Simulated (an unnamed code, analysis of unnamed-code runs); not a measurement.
# V_S in MgS (Fm-3m), charge +1

One charge state (+1) of a vacancy in MgS (Fm-3m), run in a cell of 32 host atoms with 1 S taken out.

Method: plane-wave PAW DFT, PBEsol; relaxation and single points of a defect supercell at fixed charge in a uniform background, in the unnamed code.

## 1. The starting structure

The cell holds 31 atoms: 16 Mg and 15 S. Cell: a = 8.975 Å, b = 8.975 Å, c = 8.975 Å, α = 109.5°, β = 109.5°, γ = 109.5°. It derives from MgS (space group Fm-3m). Nearest the centre at fractional (0.500, 0.500, 0.500): Mg7 at 2.59 Å, Mg6 at 2.59 Å, Mg15 at 2.59 Å, Mg16 at 2.59 Å, Mg10 at 2.59 Å, Mg12 at 2.59 Å, S18 at 3.66 Å, S20 at 3.66 Å. The cell carries charge +1.

Known beforehand: the electronic dielectric constant, 5.53, and the static one, 14.81, from a response run on this crystal (DFPT, PBEsol) at that run's own cell.

The cell's shortest repeat is 9.0 Å.

The total moment is held at 1 μB.

## 2. Geometry, PBEsol

Each atom starts 0.05 Å or so off its site in a random direction: a symmetric start keeps its symmetry, and would miss off-centre moves and Jahn–Teller distortions. Forces are taken at the zone centre alone. The cell holds 1 electron fewer than the neutral one, with a uniform background that keeps it neutral on the whole. The electron count is odd, so at least one spin is unpaired; this run locks the moment at 1 μB.

qp1_M1.relax_smeared/input.yaml

```yaml
crystal:
  lattice:
    - [-5.18190256, 5.18190256, 5.18190256]
    - [5.18190256, -5.18190256, 5.18190256]
    - [5.18190256, 5.18190256, -5.18190256]
  atoms:
    - { symbol: Mg, position: [0.0, 0.0, 0.0] }
    - { symbol: Mg, position: [0.0, 0.25, 0.75] }
    - { symbol: Mg, position: [0.0, 0.5, 0.5] }
    - { symbol: Mg, position: [0.0, 0.75, 0.25] }
    - { symbol: Mg, position: [0.25, 0.0, 0.75] }
    - { symbol: Mg, position: [0.25, 0.25, 0.5] }
    - { symbol: Mg, position: [0.25, 0.5, 0.25] }
    - { symbol: Mg, position: [0.25, 0.75, 0.0] }
    - { symbol: Mg, position: [0.5, 0.0, 0.5] }
    - { symbol: Mg, position: [0.5, 0.25, 0.25] }
    - { symbol: Mg, position: [0.5, 0.5, 0.0] }
    - { symbol: Mg, position: [0.5, 0.75, 0.75] }
    - { symbol: Mg, position: [0.75, 0.0, 0.25] }
    - { symbol: Mg, position: [0.75, 0.25, 0.0] }
    - { symbol: Mg, position: [0.75, 0.5, 0.75] }
    - { symbol: Mg, position: [0.75, 0.75, 0.5] }
    - { symbol: S, position: [0.0, 0.0, 0.5] }
    - { symbol: S, position: [0.0, 0.25, 0.25] }
    - { symbol: S, position: [0.0, 0.5, 0.0] }
    - { symbol: S, position: [0.0, 0.75, 0.75] }
    - { symbol: S, position: [0.25, 0.0, 0.25] }
    - { symbol: S, position: [0.25, 0.25, 0.0] }
    - { symbol: S, position: [0.25, 0.5, 0.75] }
    - { symbol: S, position: [0.25, 0.75, 0.5] }
    - { symbol: S, position: [0.5, 0.0, 0.0] }
    - { symbol: S, position: [0.5, 0.25, 0.75] }
    - { symbol: S, position: [0.5, 0.5, 0.5] }
    - { symbol: S, position: [0.5, 0.75, 0.25] }
    - { symbol: S, position: [0.75, 0.0, 0.75] }
    - { symbol: S, position: [0.75, 0.25, 0.5] }
    - { symbol: S, position: [0.75, 0.5, 0.25] }
    - { symbol: S, position: [0.75, 0.75, 0.0] }
  supercell: [1, 1, 1]
  defects: [{ vacancy: 26 }]
total_charge: 1
basis:
  ecutwfc: 420
  xc_grid: 2
hamiltonian:
  xc: pbesol
kpoints:
  mp_grid: { grid: [1, 1, 1] }
magnetization:
  spin_polarized: true
  initial_magnetization: 1
  spin_locking: { lock_magnetization: hard }
scf:
  occupations: { method: fermi_dirac, width: 0.01 }
  max_iter: 80
output:
  forces: true
  charged_corrections: { epsilon: 5.53, static_epsilon: 14.81 }
relax:
  f_tol: 0.01
  max_steps: 80
  random_displacement: { amplitude: 0.05, seed: 7 }
checkpoint:
  write: "../qp1_M1.relax_smeared.run"
  compress: false
  write_wavefunctions: true
  write_every: 100000
```

On the command line:

```console
$ dft run input.yaml --threads 4 --pin off --max-ram 7536MiB --backend cpu --events-out ev --progress --plain --runs-dir out
```

Numbers of over 12 decimals in the logs are rounded to 6 here.

Log:

```text
[... repeated set-up lines and file paths are left out, and long positions are rounded to six places ...]
Engine: dft, x86_64-unknown-linux-gnu
Pseudopotentials: kind: paw
Pseudopotential: Mg, paw, valence charge 10, recommended cutoff 420 eV (normal), Mg.paw
Pseudopotential: S, paw, valence charge 6, recommended cutoff 420 eV (normal), S.paw
Functional definition: PBEsol
  exchange = pbesol_x
  correlation = pbesol_c
Crystal: 31 atoms, lattice volume = 556.580 Å³
Basis set: ecut = 420 eV, 10833 PW (Γ), exchange–correlation on 120×120×120 points (8 copies of the dense FFT grid, shifted against one another)
Bands: 156, of which v1, the nominal top of the filled ones, is band 125 counted from 1 (124 counted from 0)
Symmetry: 1 space group operations
k-points: 1
Non-local potential: Mg, projectors of the file, l = 0: 3, l = 1: 2, l = 2: 1
Non-local potential: S, projectors of the file, l = 0: 2, l = 1: 2, l = 2: 2
PAW form: soft (Blöchl's): semilocal exchange-correlation on the pseudo side does not see the compensation charge
PAW frozen core: Mg, regenerated for the run's functional, and the local potential with it (the file was generated under x = pbe(κ = 0.804, μ = 0.219515), c = pbe(β = 0.066725))
PAW frozen core: S, regenerated for the run's functional, and the local potential with it (the file was generated under x = pbe(κ = 0.804, μ = 0.219515), c = pbe(β = 0.066725))
PAW one-centre angular grid: Mg, 110 points (default); XC on 64 Gauss nodes
PAW one-centre angular grid: S, 110 points (default); XC on 64 Gauss nodes
Initial density: superposition of atomic densities (chi_scale 0.1, normalization cell, long waves kept (reshape's long-wave potential 0.13 eV rms))
Starting moments: Σ|m| = 1 μB on 31 of 31 sites
Initial wavefunctions: pseudopotential atomic-orbital guess
Functional: x = pbesol(κ = 0.804, μ = 0.123457), c = pbesol(β = 0.046)
iter 1 solved again at ethr=2.32e-3 eV; its pass at ethr=3.10e-3 eV (dr2=5.77e0 eV) is discarded
SCF iter   1: F=—  HF=-43916.486660 eV  |F-HF|=—  |Δ(HF+E_count)|=         —  Δρ=2.25e-2 (↑1.78e-2 ↓2.25e-2)  dr2=5.76e0  dr2_m=5.48e-2  M=1.000 μB ∫|m|=1.006 μB  β_m=0.30  ethr=2.32e-3  ⟨swp⟩=4.5  Hψ=1755  notcnv=0
preconditioner: auto → Resta (q_TF=auto, 2.386 Å⁻¹)  ε∞=4.0  [insulator: Δε(μ)=1.145 eV  Ē_g=10.079 eV  σ=0.010 eV  W_gap=1.00  n_scr=134 (ndim 8)  ℏωp=17.3 eV  f_vac=0.000  D(μ)=0.00/eV (n_scr^D=0)  ε∞_Penn≈4.0]
spin=Collinear: Resta preconditioning applied to the charge; magnetization (m = ρ↑ − ρ↓) channel mixes plain (no charge-response kernel on spin).
SCF iter   2: F=—  HF=-43915.805167 eV  |F-HF|=—  |Δ(HF+E_count)|=   6.81e-1  Δρ=1.57e-2 (↑1.24e-2 ↓1.57e-2)  dr2=2.88e0  dr2_m=3.00e-2  M=1.000 μB ∫|m|=1.013 μB  β_m=0.63  ethr=2.31e-3  ⟨swp⟩=2.0  Hψ=376  notcnv=0
SCF iter   3: F=—  HF=-43915.669925 eV  |F-HF|=—  |Δ(HF+E_count)|=   1.35e-1  Δρ=1.91e-3 (↑1.74e-3 ↓1.91e-3)  dr2=6.20e-2  dr2_m=5.75e-4  M=1.000 μB ∫|m|=1.056 μB  β_m=0.74  ethr=1.16e-3  ⟨swp⟩=5.0  Hψ=618  notcnv=0  defer=26
SCF iter   4: F=—  HF=-43915.697415 eV  |F-HF|=—  |Δ(HF+E_count)|=   2.75e-2  Δρ=3.64e-4 (↑3.08e-4 ↓3.64e-4)  dr2=1.47e-3  dr2_m=2.23e-5  M=1.000 μB ∫|m|=1.068 μB  β_m=0.87  ethr=2.49e-5  ⟨swp⟩=2.5  Hψ=417  notcnv=0  defer=53
SCF iter   5: F=—  HF=-43915.697786 eV  |F-HF|=—  |Δ(HF+E_count)|=   3.71e-4  Δρ=6.37e-5 (↑5.98e-5 ↓6.37e-5)  dr2=1.12e-4  dr2_m=2.79e-7  M=1.000 μB ∫|m|=1.068 μB  β_m=0.89  ethr=5.89e-7  ⟨swp⟩=2.0  Hψ=400  notcnv=0  defer=53
SCF iter   6: F=—  HF=-43915.697807 eV  |F-HF|=—  |Δ(HF+E_count)|=   2.06e-5  Δρ=1.48e-5 (↑1.45e-5 ↓1.48e-5)  dr2=4.48e-6  dr2_m=1.42e-8  M=1.000 μB ∫|m|=1.068 μB  β_m=0.94  ethr=4.51e-8  ⟨swp⟩=2.0  Hψ=380  notcnv=0  defer=53
SCF iter   7: F=-43915.697809 eV  HF=-43915.697809 eV  |F-HF|=1.59e-8  |Δ(HF+E_count)|=   2.43e-6  Δρ=3.40e-6 (↑3.17e-6 ↓3.40e-6)  dr2=3.22e-7  dr2_m=5.85e-10  M=1.000 μB ∫|m|=1.068 μB  ethr=1.00e-9  ⟨swp⟩=3.5  Hψ=819  notcnv=0
SCF 1 converged in 7 iterations: F = -43915.697809 eV  dr2 = 3.22e-7
  greatest PAW one-centre occupation: 1.000 electrons in one spin orbital (limit 2), on the Mg atom at site 3 (counted from 0), in its partial waves of l = 0
relax step   1: F+E_penalty+E_count = -43915.69780909 eV  Δ(F+E_penalty+E_count) = +0.000e0 eV  max|allowed force component| = 8.367e-1 eV/Å  Δτ_max = 0.0000 Å  (7 SCF iters, dr2 threshold 2.50e-6 eV, accepted)
[... the SCF cycles and remarks between the steps are left out from here to the last step ...]
relax step   2: F+E_penalty+E_count = -43916.18634511 eV  Δ(F+E_penalty+E_count) = -4.885e-1 eV  max|allowed force component| = 2.161e-1 eV/Å  Δτ_max = 0.1814 Å  (5 SCF iters, dr2 threshold 4.38e-5 eV, accepted)
relax step   3: F+E_penalty+E_count = -43916.24987555 eV  Δ(F+E_penalty+E_count) = -6.353e-2 eV  max|allowed force component| = 6.621e-3 eV/Å  Δτ_max = 0.0534 Å  (5 SCF iters, dr2 threshold 2.92e-6 eV, accepted)
iter 1 solved again at ethr=5.67e-10 eV; its pass at ethr=3.10e-3 eV (dr2=1.41e-6 eV) is discarded
SCF iter   1: F=—  HF=-43916.249876 eV  |F-HF|=—  |Δ(HF+E_count)|=         —  Δρ=6.77e-6 (↑6.06e-6 ↓6.77e-6)  dr2=1.41e-6  dr2_m=3.18e-9  M=1.000 μB ∫|m|=1.079 μB  β_m=0.30  ethr=5.67e-10  ⟨swp⟩=1.0  Hψ=870  notcnv=0  defer=52
SCF iter   2: F=—  HF=-43916.249876 eV  |F-HF|=—  |Δ(HF+E_count)|=   6.37e-9  Δρ=5.02e-6 (↑4.43e-6 ↓5.02e-6)  dr2=7.42e-7  dr2_m=2.15e-9  M=1.000 μB ∫|m|=1.079 μB  β_m=0.65  ethr=5.66e-10  ⟨swp⟩=1.5  Hψ=261  notcnv=0  defer=52
SCF iter   3: F=-43916.249876 eV  HF=-43916.249876 eV  |F-HF|=6.74e-9  |Δ(HF+E_count)|=   1.29e-7  Δρ=9.99e-7 (↑8.07e-7 ↓9.99e-7)  dr2=3.02e-8  dr2_m=2.38e-10  M=1.000 μB ∫|m|=1.079 μB  ethr=4.02e-11  ⟨swp⟩=2.5  Hψ=919  notcnv=0
SCF 4 converged in 3 iterations: F = -43916.249876 eV  dr2 = 3.02e-8
relax step   4: F+E_penalty+E_count = -43916.24987601 eV  Δ(F+E_penalty+E_count) = -4.671e-7 eV  max|allowed force component| = 6.528e-3 eV/Å  Δτ_max = 0.0000 Å  (3 SCF iters, accepted)
NSCF: frozen V_eff on 1 k-points
the band table was solved once a step of the walk had ended and its energy, with any forces and stress, was formed, with the checks that follow a solve (1528 applications of the Hamiltonian). They found nothing against the state; [...]
SCF converged after 3 iterations
Magnetization: 1.0000 μB (125.0000 up, 124.0000 down)
Absolute magnetization: 1.0793 μB (∫|ρ↑−ρ↓|, with the PAW one-centre terms)
Spin contamination: 0.0034 ħ² per cell (⟨S²⟩ above its minimum at these occupations)
Per-site moments (μB) at R_I (Å): [(0.00338634, 1.068761), (0.011301, 1.068723), (0.00338379, 1.068528), [... 28 left out ...]
Free energy (F): -43916.249876 eV
Harris-Foulkes:  -43916.249876 eV  (|F-HF|=6.74e-9)
Internal energy: -43916.249876 eV  (E = F + TS)
E sigma→0 (E₀):  -43916.249876 eV
Fermi energy:    7.592680 (↑ 8.090122, ↓ 7.024961) eV
--- Per-component energies (eV) ---
  E_band       = -5350.141311
  E_kinetic    = 2845.940824
  E_local      = -27035.958664  (includes V_loc(G=0)·N_el)
  E_nonlocal   = 1956.828281
  E_hartree    = 9661.249979
  E_xc         = -1915.852695
  E_vxc        = -1926.055742  (∫ρ·V_xc dr)
  E_paw        = -13267.731185  (= ΣΔE_a)
  E_vpaw       = -513.393283  (= ΣTr[D̂ρ^β])
  E_aug_tail   = -0.000032  (compensation charges beyond the density's cutoff)
  E_ewald      = -16162.597421
  E_core_change = 1.871036  (= ΣΔE_core)
  E_smearing   = -0.000000  (= −TS)
  E_closure    = 0.000000  (closes the sum)
  E_deformation_potential = 13.247032  (in the stress; not in F)
  Σ components = -43916.249876   (vs F -43916.249876, Δ=0.00e0)
--- Forces (eV/Å), atoms counted from 1 ---
  atom   1  Mg    -0.00161452    -0.00143659    -0.00088388
  atom   2  Mg    -0.00021699    -0.00130875     0.00229237
  atom   3  Mg    -0.00166647     0.00288370     0.00228977
  atom   4  Mg     0.00242593     0.00023482    -0.00223337
  atom   5  Mg     0.00300280    -0.00069078    -0.00138789
  atom   6  Mg     0.00043098    -0.00124698    -0.00333972
  atom   7  Mg     0.00163516    -0.00368058     0.00070165
  atom   8  Mg     0.00006583     0.00219272    -0.00119500
  atom   9  Mg     0.00293938    -0.00288983    -0.00058258
  atom  10  Mg    -0.00221808     0.00034385    -0.00043050
  atom  11  Mg     0.00134113     0.00106381    -0.00270958
  atom  12  Mg     0.00456936     0.00148843     0.00046653
  atom  13  Mg     0.00135042    -0.00245831     0.00098386
  atom  14  Mg     0.00047265     0.00002454    -0.00442973
  atom  15  Mg    -0.00102448     0.00363573    -0.00191591
  atom  16  Mg     0.00123555    -0.00119579     0.00278833
  atom  17  S     -0.00081415     0.00043839     0.00531168
  atom  18  S     -0.00261458     0.00084518     0.00310677
  atom  19  S     -0.00081455     0.00202041    -0.00038402
  atom  20  S     -0.00378567     0.00064914    -0.00304213
  atom  21  S      0.00082595    -0.00218413     0.00043447
  atom  22  S     -0.00110037    -0.00284740    -0.00065775
  atom  23  S     -0.00193296     0.00228129     0.00215959
  atom  24  S      0.00168228    -0.00102628     0.00321207
  atom  25  S      0.00052192    -0.00231742    -0.00178508
  atom  26  S      0.00180219    -0.00262411     0.00013637
  atom  27  S      0.00016447     0.00052748     0.00125494
  atom  28  S      0.00090023    -0.00193666     0.00085633
  atom  29  S     -0.00652561     0.00270548     0.00051885
  atom  30  S     -0.00350490     0.00348395    -0.00195530
  atom  31  S      0.00255111     0.00301496     0.00038135
  max |Σ_I F_I| component: 8.40e-5 eV/Å
--- Charged-cell corrections in eV (Makov–Payne, q = +1.000 e, ε = 14.810) ---
  F (periodic)     = -43916.249876  (uncorrected; the corrections below are reported, never added to it)
  E_corr1          = +0.170709  (monopole, q²α_M/2εL)
  F Makov-Payne    = -43916.079167  (F + E_corr1; no measured alignment; for a localised charge, not one spread in a band: unchecked)
  no potential alignment in this run, which stands beside a crystal: run the host's input off dft write-host-input, and read the two finished runs by dft place-levels (neither reads a slab, a wire or a sheet, whose cell leaves a vacuum)
--- Band table (eV) ---
  k-point 0 ↑: bands = ["-68.2368", "-68.2368", "-68.2366", "-68.2365", [... 148 left out ...] "13.7226", "13.8088", "13.8161", "13.8175"]
  k-point 0 ↓: bands = ["-68.2324", "-68.2324", "-68.2322", "-68.2321", [... 148 left out ...] "13.7378", "13.8285", "13.8356", "13.8369"]
--- Relaxed structure (4 steps of the walk, 4 accepted, 0 SCFs on fresh bases) ---
  F+E_penalty+E_count = -43916.24987601 eV   max|allowed force component| = 6.528e-3 eV/Å
  atoms:
    - { symbol: Mg, position: [-0.001395, 9.221814812232672e-6, 0.000245] }
    - { symbol: Mg, position: [-0.001558, 0.249778, 0.750097] }
    - { symbol: Mg, position: [-0.001733, 0.499874, 0.500047] }
    - { symbol: Mg, position: [-0.001449, 0.749866, 0.249963] }
    - { symbol: Mg, position: [0.248660, -0.000161, 0.750029] }
    - { symbol: Mg, position: [0.239517, 0.240841, 0.500145] }
    - { symbol: Mg, position: [0.239481, 0.499756, 0.241027] }
    - { symbol: Mg, position: [0.248550, 0.749964, 2.6017075810957913e-5] }
    - { symbol: Mg, position: [0.498582, -0.000239, 0.500081] }
    - { symbol: Mg, position: [0.498525, 0.240833, 0.240981] }
    - { symbol: Mg, position: [0.498475, 0.499888, -5.808779188405547e-5] }
    - { symbol: Mg, position: [0.498377, 0.758720, 0.758912] }
    - { symbol: Mg, position: [0.748520, -0.000204, 0.250121] }
    - { symbol: Mg, position: [0.748665, 0.250007, 9.420975090043693e-5] }
    - { symbol: Mg, position: [0.757555, 0.500002, 0.759079] }
    - { symbol: Mg, position: [0.757524, 0.758849, 0.500082] }
    - { symbol: S, position: [-0.001565, -0.000192, 0.500056] }
    - { symbol: S, position: [0.004073, 0.252669, 0.252991] }
    - { symbol: S, position: [-0.001475, 0.499895, 4.116503070794586e-5] }
    - { symbol: S, position: [-0.006979, 0.747318, 0.747381] }
    - { symbol: S, position: [0.251366, 0.005526, 0.252981] }
    - { symbol: S, position: [0.251467, 0.252771, 0.005907] }
    - { symbol: S, position: [0.251141, 0.499774, 0.747198] }
    - { symbol: S, position: [0.251286, 0.746818, 0.499995] }
    - { symbol: S, position: [0.498713, -9.379596433137238e-5, 0.000116] }
    - { symbol: S, position: [0.498519, 0.252610, 0.747249] }
    - { symbol: S, position: [0.498489, 0.747046, 0.252896] }
    - { symbol: S, position: [0.745716, -0.005839, 0.747236] }
    - { symbol: S, position: [0.745512, 0.252910, 0.500150] }
    - { symbol: S, position: [0.745645, 0.500038, 0.252888] }
    - { symbol: S, position: [0.745527, 0.746892, -0.005868] }
```

Run time: 5.6 s. Hardware: 4 threads of Intel Xeon 6975P-C (Granite Rapids), shared host; peak memory 0.99 GiB.

The steps of the relaxation:

```tsv
step	energy less that of the first step (eV)	largest force component (eV/Å)
1	0.0000	0.8367
2	-0.4885	0.2161
3	-0.5521	0.0066
4	-0.5521	0.0065
```

The atoms that moved most (Å, from the sites as typed, ahead of the random displacement, the mean shift of all atoms taken out):

```tsv
atom	dx	dy	dz	length
Mg10	-0.094	0.000	0.000	0.094
Mg6	0.000	0.001	-0.094	0.094
Mg16	0.000	0.000	0.093	0.093
Mg7	-0.001	-0.093	-0.001	0.093
Mg15	0.001	0.093	0.001	0.093
Mg12	0.092	-0.001	-0.001	0.092
S29	0.032	-0.031	0.000	0.044
S31	-0.031	-0.031	0.000	0.043
```

The relaxed structure:

```xyz
31
Lattice="-5.1819 5.1819 5.1819 5.1819 -5.1819 5.1819 5.1819 5.1819 -5.1819" Properties=species:S:1:pos:R:3 pbc="T T T"
Mg    0.0085   -0.0060   -0.0085
Mg    5.1893    2.5845   -2.6007
Mg    5.1905   -0.0081   -0.0099
Mg    5.1885   -2.5980    2.5829
Mg    2.5972    5.1759   -2.5989
Mg    2.5986    2.5848   -0.1025
Mg    2.5977   -0.0997    2.5817
Mg    2.5984   -2.5981    5.1741
Mg    0.0065    5.1762   -0.0090
Mg   -0.0866    2.5841    2.5825
Mg    0.0070   -0.0076    5.1737
Mg    5.2817    2.5835    2.5815
Mg   -2.5837    5.1759    2.5816
Mg   -2.5835    2.5845    5.1745
Mg    2.5989    5.2681    2.5831
Mg    2.5982    2.5845    5.2663
S     2.5984    2.5841   -2.6004
S     2.5992    0.0228    0.0194
S     2.5983   -2.5978    2.5825
S     7.7816   -0.0358   -0.0365
S     0.0370    2.5848    0.0203
S     0.0374    0.0239    2.5823
S     5.1603    2.5835    0.0193
S     5.1587    0.0231    2.5811
S    -2.5842    2.5854    2.5832
S     2.5979    5.1464    0.0201
S     2.5985    0.0225    5.1438
S    -0.0224    7.7666   -0.0381
S     0.0391    5.1443    2.5820
S     0.0377    2.5831    5.1446
S    -0.0233   -0.0375    7.7640
```

The largest force component ends at 0.0065 eV/Å, within the tolerance of 0.01 eV/Å. The energy fell by 0.55 eV, counted from the randomly displaced start.

Neighbours of the ideal centre at the end:

```tsv
atom	distance (Å)
Mg16	2.675
Mg15	2.677
Mg10	2.678
Mg7	2.691
Mg12	2.691
Mg6	2.694
S29	3.610
S30	3.611
S20	3.613
S22	3.621
S31	3.621
S27	3.621
S28	3.621
S21	3.624
S26	3.625
S24	3.631
```

(Continued in part 2 of 2.)

[Logs are printed without paths, hosts, clocks, repeated set-up lines and the standing remarks that a program may print on its own settings, such as how far it seeks lower states.]

[Hosts, paths, dates, database ids (printed as entryN), source tags and the programs' standing remarks are cut or masked in the printed files.]

[A defect's name tells the site on which it was built; relaxed atoms can leave that site.]

[For some hosts the program warned that the k-mesh of the response run may be too coarse for force constants and the static dielectric constant; such warnings are not shown here.]
